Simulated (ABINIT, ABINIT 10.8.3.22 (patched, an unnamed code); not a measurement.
# RbCaH3 (Pm-3m): one start, several treatments of the self-energy

Aim: compare treatments of exchange, screening and correlation for the gap of RbCaH3 (Pm-3m).

Program: ABINIT 10.8.3.22 (patched build). Level of theory: LDA and many-body steps on it, plane waves. Results are calculated unless marked as measured.

### 1. The starting structure

The structure is cubic, space group Pm-3m (No. 221). Conventional cell: a = 4.547 Å, b = 4.547 Å, c = 4.547 Å, α = 90.00°, β = 90.00°, γ = 90.00°. Nearest to Rb lie 12 H at 3.22 Å. Nearest to Ca lie 6 H at 2.27 Å. Nearest to H lie 2 Ca at 2.27 Å and 8 H at 3.22 Å and 4 Rb at 3.22 Å. Farther neighbours are not listed.

The cell and positions come from the Crystallography Open Database and are kept as given unless a step says otherwise.

### 2. Empty states on the mesh, 2×2×2 mesh, 179 bands

This step: ABINIT 10.8.3.22 (patched build); DFT, LDA, plane waves, norm-conserving pseudopotentials.

The sums over transitions need many empty states on a uniform mesh; this step solves for them.

Contents of run.abi:

```
acell 3*1.0 Angstrom
rprim 
  4.547000000000 0.000000000000 0.000000000000
  0.000000000000 4.547000000000 0.000000000000
  0.000000000000 0.000000000000 4.547000000000
ntypat 3
znucl 37 20 1
natom 5
typat 1 2 3 3 3
xred 
  0.000000000000 0.000000000000 0.000000000000
  0.500000000000 0.500000000000 0.500000000000
  0.000000000000 0.500000000000 0.500000000000
  0.500000000000 0.000000000000 0.500000000000
  0.500000000000 0.500000000000 0.000000000000
pp_dirpath "pseudos"
pseudos "Rb.upf, Ca.upf, H.upf"
ecut 31
ngkpt 2 2 2
nshiftk 1
shiftk 0 0 0
kptopt 1
chksymbreak 0
iscf -2
irdden 1
istwfk *1
nband 179
nbdbuf 16
tolwfr 1e-09
nstep 60
prtvol 0
indata_prefix "in"
outdata_prefix "out"
tmpdata_prefix "tmp"
```

Command:

```console
$ abinit run.abi > log
```

Numbers of over 12 decimals in the logs are rounded to 6 here.

The log of the run:

```text
.Version 10.8.3.22 of ABINIT. v10.8.2 released Aug 2026.

 Symmetries : space group Pm -3 m (#221); Bravais cP (primitive cubic)
[... echo of the input left out ...]
== DATASET  1 ==================================================================
-   mpi_nproc: 1, omp_nthreads: -1 (-1 if OMP is not activated)

--- !DatasetInfo
iteration_state: {dtset: 1, }
dimensions: {natom: 5, nkpt: 4, mband: 179, nsppol: 1, nspinor: 1, nspden: 1, mpw: 5248, }
cutoff_energies: {ecut:  31.0, pawecutdg:  -1.0, }
[...]
2.65098    2.65098    2.65129    2.65129    2.65129    2.67827    2.67827    2.67827
   2.73937    2.75375    2.75375    2.75376    2.77345    2.78338    2.78338    2.78351
   2.79191    2.79195    2.83092
 prteigrs : prtvol=0 or 1, do not print more k-points.

== END DATASET(S) ==============================================================
================================================================================

 -outvars: echo values of variables after computation  --------
            nband         179
             nkpt           4
          spgroup         221
 [... the other variables as echoed above ...]

 Calculation completed.
```

It took 1.9 min on 1 MPI rank of Arm Neoverse V2, shared host; peak memory 0.14 GiB.

Numbers from this step:

* gap: 2.932 eV
* k of the valence top: 0.5, 0.5, 0
* k of the conduction bottom: 0.5, 0.5, 0
* least direct gap: 2.932 eV
* k points computed: 4
* lowest point of the top converged band, above the valence top: 72.3230 eV

On this mesh the gap is 2.932 eV.

The density comes from a self-consistent run that is not shown.

### 3. Screening, 2×2×2 mesh, 73 bands, screening to 114.3 eV

The RPA dielectric matrix is built and inverted for each q.

This step: RPA screening on LDA, plane waves, norm-conserving pseudopotentials.

run.abi, as its differences from that of step 2:

```diff
@@ -23,10 +23,11 @@
 chksymbreak 0
-iscf -2
-irdden 1
 istwfk *1
-nband 179
-nbdbuf 16
-tolwfr 1e-09
-nstep 60
-prtvol 0
+occopt 1
+irdwfk 1
+optdriver 3
+nband 73
+ecuteps 4.2
+inclvkb 2
+awtr 1
+symchi 1
 indata_prefix "in"
```

Command:

```console
$ abinit run.abi > log
```

The log of the run:

```text
.Version 10.8.3.22 of ABINIT. v10.8.2 released Aug 2026.

 Symmetries : space group Pm -3 m (#221); Bravais cP (primitive cubic)
[... echo of the input left out ...]
== DATASET  1 ==================================================================
-   mpi_nproc: 1, omp_nthreads: -1 (-1 if OMP is not activated)

--- !DatasetInfo
iteration_state: {dtset: 1, }
dimensions: {natom: 5, nkpt: 4, mband: 73, nsppol: 1, nspinor: 1, nspden: 1, mpw: 5248, }
cutoff_energies: {ecut:  31.0, pawecutdg:  -1.0, }
electrons: {nelect:   2.20000000E+01, charge:   0.00000000E+00, occopt:   1.00000000E+00, tsmear:   1.00000000E-02, }

 SCREENING: Calculation of the susceptibility and dielectric matrices

 Based on a program developped by R.W. Godby, V. Olevano, G. Onida, and L. Reining.
 Incorporated in ABINIT by V. Olevano, G.-M. Rignanese, and M. Torrent.
.Using double precision arithmetic ; gwpc =  8

[... cell and pseudopotentials left out ...]
--------------------------------------------------------------------------------

 ==== K-mesh for the wavefunctions ====
 Number of points in the irreducible wedge :     4
[... list of points left out ...]
 Together with 48 symmetry operations and time-reversal symmetry
 yields     8 points in the full Brillouin Zone.

 ==== Q-mesh for the screening function ====
 Number of points in the irreducible wedge :     4
[... list of points left out ...]
 Together with 48 symmetry operations and time-reversal symmetry
 yields     8 points in the full Brillouin Zone.

 setmesh: FFT mesh size selected  =    30x   30x   30
          total number of points  =        27000

 vcoul_init : cutoff-mode = AUXILIARY_FUNCTION
 q-points for optical limit:   1
     1)      0.000010    0.000020    0.000030

- screening: taking advantage of time-reversal symmetry
- Maximum band index for partially occupied states nbvw = 11
- Remaining bands to be divided among processors   nbcw = 62
- Number of bands treated by each node ~62

 Number of electrons calculated from density =   22.0000; Expected =   22.0000
 average of density, n =  0.034678
 r_s =    1.9023
 omega_plasma =   17.9631 [eV]

 calculating chi0 at frequencies [eV] :
  1    0.000000E+00    0.000000E+00
  2    0.000000E+00    1.796310E+01

--------------------------------------------------------------------------------
  q-point number  1        q = ( 0.000000, 0.000000, 0.000000) [r.l.u.]
--------------------------------------------------------------------------------
[... chi0 elements left out ...]
 For q-point:  0.000010 0.000020 0.000030
  dielectric constant =   3.8036
  dielectric constant without local fields =   4.2891

  Average fulfillment of the sum rule on Im[epsilon] for q-point    1 :     64.83  [%]
[... wings left out ...]
  q-point number  2        q = ( 0.500000, 0.000000, 0.000000) [r.l.u.]
--------------------------------------------------------------------------------
[... chi0 elements left out ...]
  Average fulfillment of the sum rule on Im[epsilon] for q-point    2 :     72.84  [%]

 [... 2 further q-points ...]
```

Run time: 11 s. Hardware: 1 MPI rank; peak memory 0.24 GiB.

Numbers from this step:

```yaml
eps_infinity_with_local_fields_on_this_mesh_along_the_program_s_q_direction: 3.804
the_same_without_local_fields: 4.289
plasma_frequency: 17.96 eV
plane_waves_in_the_screening_matrix: 251
```

Local fields lower ε∞ by 11 %. On a Γ-centred mesh this coarse the value itself is usually too large, while a short band sum pulls it down.

### 4. G0W0, Godby-Needs plasmon pole

The self-energy is evaluated for the states that the input lists, and the levels follow from it, in one-shot runs by the linearised quasiparticle equation.

This step: G0W0 on LDA, plane waves, norm-conserving pseudopotentials.

run.abi, as its differences from that of step 3:

```diff
@@ -26,8 +26,17 @@
 irdwfk 1
-optdriver 3
+optdriver 4
 nband 73
+gwcalctyp 0
+ecutsigx 31
+symsigma 1
+nkptgw 2
+kptgw 
+  0.5000000000 0.5000000000 0.0000000000
+  0.0000000000 0.0000000000 0.0000000000
+bdgw 
+  10 14
+  10 14
 ecuteps 4.2
-inclvkb 2
-awtr 1
-symchi 1
+irdscr 1
+ppmodel 1
 indata_prefix "in"
```

Command:

```console
$ abinit run.abi > log
```

The log of the run:

```text
.Version 10.8.3.22 of ABINIT. v10.8.2 released Aug 2026.

 Symmetries : space group Pm -3 m (#221); Bravais cP (primitive cubic)
[... echo of the input left out ...]
== DATASET  1 ==================================================================
-   mpi_nproc: 1, omp_nthreads: -1 (-1 if OMP is not activated)

--- !DatasetInfo
iteration_state: {dtset: 1, }
dimensions: {natom: 5, nkpt: 4, mband: 73, nsppol: 1, nspinor: 1, nspden: 1, mpw: 5248, }
cutoff_energies: {ecut:  31.0, pawecutdg:  -1.0, }
electrons: {nelect:   2.20000000E+01, charge:   0.00000000E+00, occopt:   1.00000000E+00, tsmear:   1.00000000E-02, }

 SIGMA: Calculation of the GW corrections

 Based on a program developped by R.W. Godby, V. Olevano, G. Onida, and L. Reining.
 Incorporated in ABINIT by V. Olevano, G.-M. Rignanese, and M. Torrent.
.Using double precision arithmetic ; gwpc =  8

[... cell and pseudopotentials left out ...]
--------------------------------------------------------------------------------

 ==== K-mesh for the wavefunctions ====
 Number of points in the irreducible wedge :     4
[... list of points left out ...]
 Together with 48 symmetry operations and time-reversal symmetry
 yields     8 points in the full Brillouin Zone.

 ==== Q-mesh for screening function ====
 Number of points in the irreducible wedge :     4
[... list of points left out ...]
 Together with 48 symmetry operations and time-reversal symmetry
 yields     8 points in the full Brillouin Zone.

 vcoul_init : cutoff-mode = AUXILIARY_FUNCTION
 q-points for optical limit:   1
     1)      0.000010    0.000020    0.000030
 setmesh: FFT mesh size selected  =    45x   45x   45
          total number of points  =        91125

 Number of electrons calculated from density =   22.0000; Expected =   22.0000
 average of density, n =  0.034678
 r_s =    1.9023
 omega_plasma =   17.9631 [eV]

 === KS Band Gaps ===
  >>>> For spin  1
   Minimum direct gap =   2.9320 [eV], located at k-point      :   0.5000  0.5000  0.0000
   Fundamental gap    =   2.9320 [eV], Top of valence bands at :   0.5000  0.5000  0.0000
                                       Bottom of conduction at :   0.5000  0.5000  0.0000
 SIGMA fundamental parameters:
 PLASMON POLE MODEL  1
 number of plane-waves for SigmaX                 5185
 number of plane-waves for SigmaC and W            251
 number of plane-waves for wavefunctions          5185
 number of bands                                    73
 number of independent spin polarizations            1
 number of spinorial components                      1
 number of k-points in IBZ                           4
 number of q-points in IBZ                           4
 number of symmetry operations                      48
 number of k-points in BZ                            8
 number of q-points in BZ                            8
 number of frequencies for dSigma/dE                 9
 frequency step for dSigma/dE [eV]                0.25
 number of omega for Sigma on real axis              0
 max omega for Sigma on real axis  [eV]           0.00
 zcut for avoiding poles [eV]                     0.10

 EPSILON^-1 parameters (SCR file):
 dimension of the eps^-1 matrix on file            251
 dimension of the eps^-1 matrix used               251
 number of plane-waves for wavefunctions          5185
 number of bands                                    73
 number of q-points in IBZ                           4
 number of frequencies                               2
 number of real frequencies                          1
 number of imag frequencies                          1

 matrix elements of self-energy operator (all in [eV])

 Perturbative Calculation

--- !SelfEnergy_ee
iteration_state: {dtset: 1, }
kpoint     : [   0.500,    0.500,    0.000, ]
spin       : 1
KS_gap     :    2.932
QP_gap     :    5.383
Delta_QP_KS:    2.451
data: !SigmaeeData |
     Band     E0 <VxcDFT>   SigX SigC(E0)      Z dSigC/dE  Sig(E)    E-E0       E
       10  -0.178 -10.559 -14.030   2.094   0.778  -0.285 -11.630  -1.071  -1.249
       11  -0.178 -10.559 -14.030   2.094   0.778  -0.285 -11.630  -1.071  -1.249
       12   2.754  -8.603  -3.729  -3.195   0.822  -0.217  -7.223   1.380   4.134
       13   4.654 -11.039  -4.859  -3.623   0.803  -0.246  -8.987   2.051   6.706
       14   4.654 -11.039  -4.859  -3.623   0.803  -0.246  -8.987   2.051   6.706

--- !SelfEnergy_ee
iteration_state: {dtset: 1, }
kpoint     : [   0.000,    0.000,    0.000, ]
spin       : 1
KS_gap     :    6.262
QP_gap     :    9.605
Delta_QP_KS:    3.343
data: !SigmaeeData |
     Band     E0 <VxcDFT>   SigX SigC(E0)      Z dSigC/dE  Sig(E)    E-E0       E
       10  -0.543 -10.628 -13.684   1.987   0.775  -0.290 -11.456  -0.829  -1.372
       11  -0.543 -10.628 -13.684   1.987   0.775  -0.290 -11.456  -0.829  -1.372
       12   5.719 -13.158  -5.920  -4.019   0.781  -0.280 -10.644   2.514   8.233
       13   5.719 -13.158  -5.920  -4.019   0.781  -0.280 -10.644   2.514   8.233
       14   5.719 -13.158  -5.920  -4.019   0.781  -0.280 -10.644   2.514   8.233

== END DATASET(S) ==============================================================
================================================================================

 -outvars: echo values of variables after computation  --------
           etotal      0.0000000000E+00
            nband          73
             nkpt           4
          spgroup         221
 [... the other variables as echoed above ...]

 Calculation completed.
```

Elapsed: 12 s, on 1 MPI rank; peak memory 0.25 GiB.

Numbers from this step:

| Quantity | Value |
| --- | --- |
| G0W0 gap on the points computed | 5.383 eV |
| starting gap on the mesh | 2.932 eV |
| k of the valence top | 0.5, 0.5, 0 |
| k of the conduction bottom | 0.5, 0.5, 0 |
| Z at the valence top | 0.778 |
| Z at the conduction bottom | 0.822 |
| least direct G0W0 gap on the computed points | 5.383 eV |

The gap on the mesh goes from 2.93 eV to 5.38 eV, a correction of +2.45 eV.

### 5. G0W0, von der Linden-Horsch plasmon pole

run.abi, as its differences from that of step 4:

```diff
@@ -40,3 +40,3 @@
 irdscr 1
-ppmodel 1
+ppmodel 3
 indata_prefix "in"
```

Command:

```console
$ abinit run.abi > log
```

The log of the run:

```text
.Version 10.8.3.22 of ABINIT. v10.8.2 released Aug 2026.

 Symmetries : space group Pm -3 m (#221); Bravais cP (primitive cubic)
[... echo of the input left out ...]
== DATASET  1 ==================================================================
-   mpi_nproc: 1, omp_nthreads: -1 (-1 if OMP is not activated)

--- !DatasetInfo
iteration_state: {dtset: 1, }
dimensions: {natom: 5, nkpt: 4, mband: 73, nsppol: 1, nspinor: 1, nspden: 1, mpw: 5248, }
cutoff_energies: {ecut:  31.0, pawecutdg:  -1.0, }
electrons: {nelect:   2.20000000E+01, charge:   0.00000000E+00, occopt:   1.00000000E+00, tsmear:   1.00000000E-02, }

 SIGMA: Calculation of the GW corrections

 Based on a program developped by R.W. Godby, V. Olevano, G. Onida, and L. Reining.
 Incorporated in ABINIT by V. Olevano, G.-M. Rignanese, and M. Torrent.
.Using double precision arithmetic ; gwpc =  8

[... cell and pseudopotentials left out ...]
--------------------------------------------------------------------------------

 ==== K-mesh for the wavefunctions ====
 Number of points in the irreducible wedge :     4
[... list of points left out ...]
 Together with 48 symmetry operations and time-reversal symmetry
 yields     8 points in the full Brillouin Zone.

 ==== Q-mesh for screening function ====
 Number of points in the irreducible wedge :     4
[... list of points left out ...]
 Together with 48 symmetry operations and time-reversal symmetry
 yields     8 points in the full Brillouin Zone.

 vcoul_init : cutoff-mode = AUXILIARY_FUNCTION
 q-points for optical limit:   1
     1)      0.000010    0.000020    0.000030
 setmesh: FFT mesh size selected  =    45x   45x   45
          total number of points  =        91125

 Number of electrons calculated from density =   22.0000; Expected =   22.0000
[...]
number of omega for Sigma on real axis              0
 max omega for Sigma on real axis  [eV]           0.00
 zcut for avoiding poles [eV]                     0.10

 EPSILON^-1 parameters (SCR file):
 dimension of the eps^-1 matrix on file            251
 dimension of the eps^-1 matrix used               251
 number of plane-waves for wavefunctions          5185
 number of bands                                    73
 number of q-points in IBZ                           4
 number of frequencies                               2
 number of real frequencies                          1
 number of imag frequencies                          1

 matrix elements of self-energy operator (all in [eV])

 Perturbative Calculation

--- !SelfEnergy_ee
iteration_state: {dtset: 1, }
kpoint     : [   0.500,    0.500,    0.000, ]
spin       : 1
KS_gap     :    2.932
QP_gap     :    5.618
Delta_QP_KS:    2.686
data: !SigmaeeData |
     Band     E0 <VxcDFT>   SigX SigC(E0)      Z dSigC/dE  Sig(E)    E-E0       E
       10  -0.178 -10.559 -14.030   1.741   0.850  -0.177 -12.028  -1.469  -1.647
       11  -0.178 -10.559 -14.030   1.741   0.850  -0.177 -12.028  -1.469  -1.647
       12   2.754  -8.603  -3.729  -3.485   0.876  -0.142  -7.386   1.217   3.971
[...]
--- !SelfEnergy_ee
iteration_state: {dtset: 1, }
kpoint     : [   0.000,    0.000,    0.000, ]
spin       : 1
KS_gap     :    6.262
QP_gap     :   10.159
Delta_QP_KS:    3.897
data: !SigmaeeData |
     Band     E0 <VxcDFT>   SigX SigC(E0)      Z dSigC/dE  Sig(E)    E-E0       E
[...]
13   5.719 -13.158  -5.920  -4.145   0.857  -0.167 -10.507   2.651   8.370
       14   5.719 -13.158  -5.920  -4.145   0.857  -0.167 -10.507   2.651   8.370

== END DATASET(S) ==============================================================
================================================================================

 -outvars: echo values of variables after computation  --------
           etotal      0.0000000000E+00
            nband          73
             nkpt           4
          spgroup         221
 [... the other variables as echoed above ...]

 Calculation completed.
```

The job ended after 5.9 s (1 MPI rank; peak memory 0.24 GiB).

Numbers from this step:

| Property | Result |
| --- | --- |
| G0W0 gap on the points computed | 5.618 eV |
| starting gap on the mesh | 2.932 eV |
| k of the valence top | 0.5, 0.5, 0 |
| k of the conduction bottom | 0.5, 0.5, 0 |
| Z at the valence top | 0.85 |
| Z at the conduction bottom | 0.876 |
| least direct G0W0 gap on the computed points | 5.618 eV |

Against G0W0 in ABINIT (2×2×2 mesh, 73 bands, screening to 114.3 eV, Godby-Needs plasmon pole), the gap moves by +0.235 eV.

### 6. G0W0, Engel-Farid plasmon pole

run.abi, as its differences from that of step 5:

```diff
@@ -40,3 +40,3 @@
 irdscr 1
-ppmodel 3
+ppmodel 4
 indata_prefix "in"
```

Command:

```console
$ abinit run.abi > log
```

The log of the run:

```text
.Version 10.8.3.22 of ABINIT. v10.8.2 released Aug 2026.

 Symmetries : space group Pm -3 m (#221); Bravais cP (primitive cubic)
[... echo of the input left out ...]
== DATASET  1 ==================================================================
-   mpi_nproc: 1, omp_nthreads: -1 (-1 if OMP is not activated)

--- !DatasetInfo
iteration_state: {dtset: 1, }
dimensions: {natom: 5, nkpt: 4, mband: 73, nsppol: 1, nspinor: 1, nspden: 1, mpw: 5248, }
cutoff_energies: {ecut:  31.0, pawecutdg:  -1.0, }
[...]
Band     E0 <VxcDFT>   SigX SigC(E0)      Z dSigC/dE  Sig(E)    E-E0       E
[...]
13   5.719 -13.158  -5.920  -4.019   0.801  -0.249 -10.580   2.578   8.297
       14   5.719 -13.158  -5.920  -4.019   0.801  -0.249 -10.580   2.578   8.297

== END DATASET(S) ==============================================================
================================================================================

 -outvars: echo values of variables after computation  --------
           etotal      0.0000000000E+00
            nband          73
             nkpt           4
          spgroup         221
 [... the other variables as echoed above ...]

 Calculation completed.
```

Wall time 5.8 s (1 MPI rank); peak memory 0.24 GiB.

Numbers from this step:

```yaml
g0w0_gap_on_the_points_computed: 5.426 eV
starting_gap_on_the_mesh: 2.932 eV
k_of_the_valence_top: 0.5, 0.5, 0
k_of_the_conduction_bottom: 0.5, 0.5, 0
least_direct_g0w0_gap_on_the_computed_points: 5.426 eV
```

Against G0W0 in ABINIT (2×2×2 mesh, 73 bands, screening to 114.3 eV, Godby-Needs plasmon pole), the gap moves by +0.043 eV.

[end of part 1 of 2]

[Paths, hosts, dates, memory and timing lines, banners, echoed tables and standing remarks are left out of the program output.]

[Logs are printed without paths, hosts, clocks, repeated set-up lines and the standing remarks that a program may print on its own settings, such as how far it seeks lower states.]

[Runs of the session that timed out or met a known fault of the program may be left out.]

[Hosts, paths, dates, database ids (printed as entryN), source tags and the programs' standing remarks are cut or masked in the printed files.]

[G0W0 gaps are taken among the corrected bands and points alone; a level outside them can change the order at an edge.]

[Where the unnamed code stands beside ABINIT at settings called matched, ABINIT's density can come from a denser mesh and the files from another edition; pairs whose starting gaps differed by over 0.03 eV were left out, so agreement reads better than it is.]
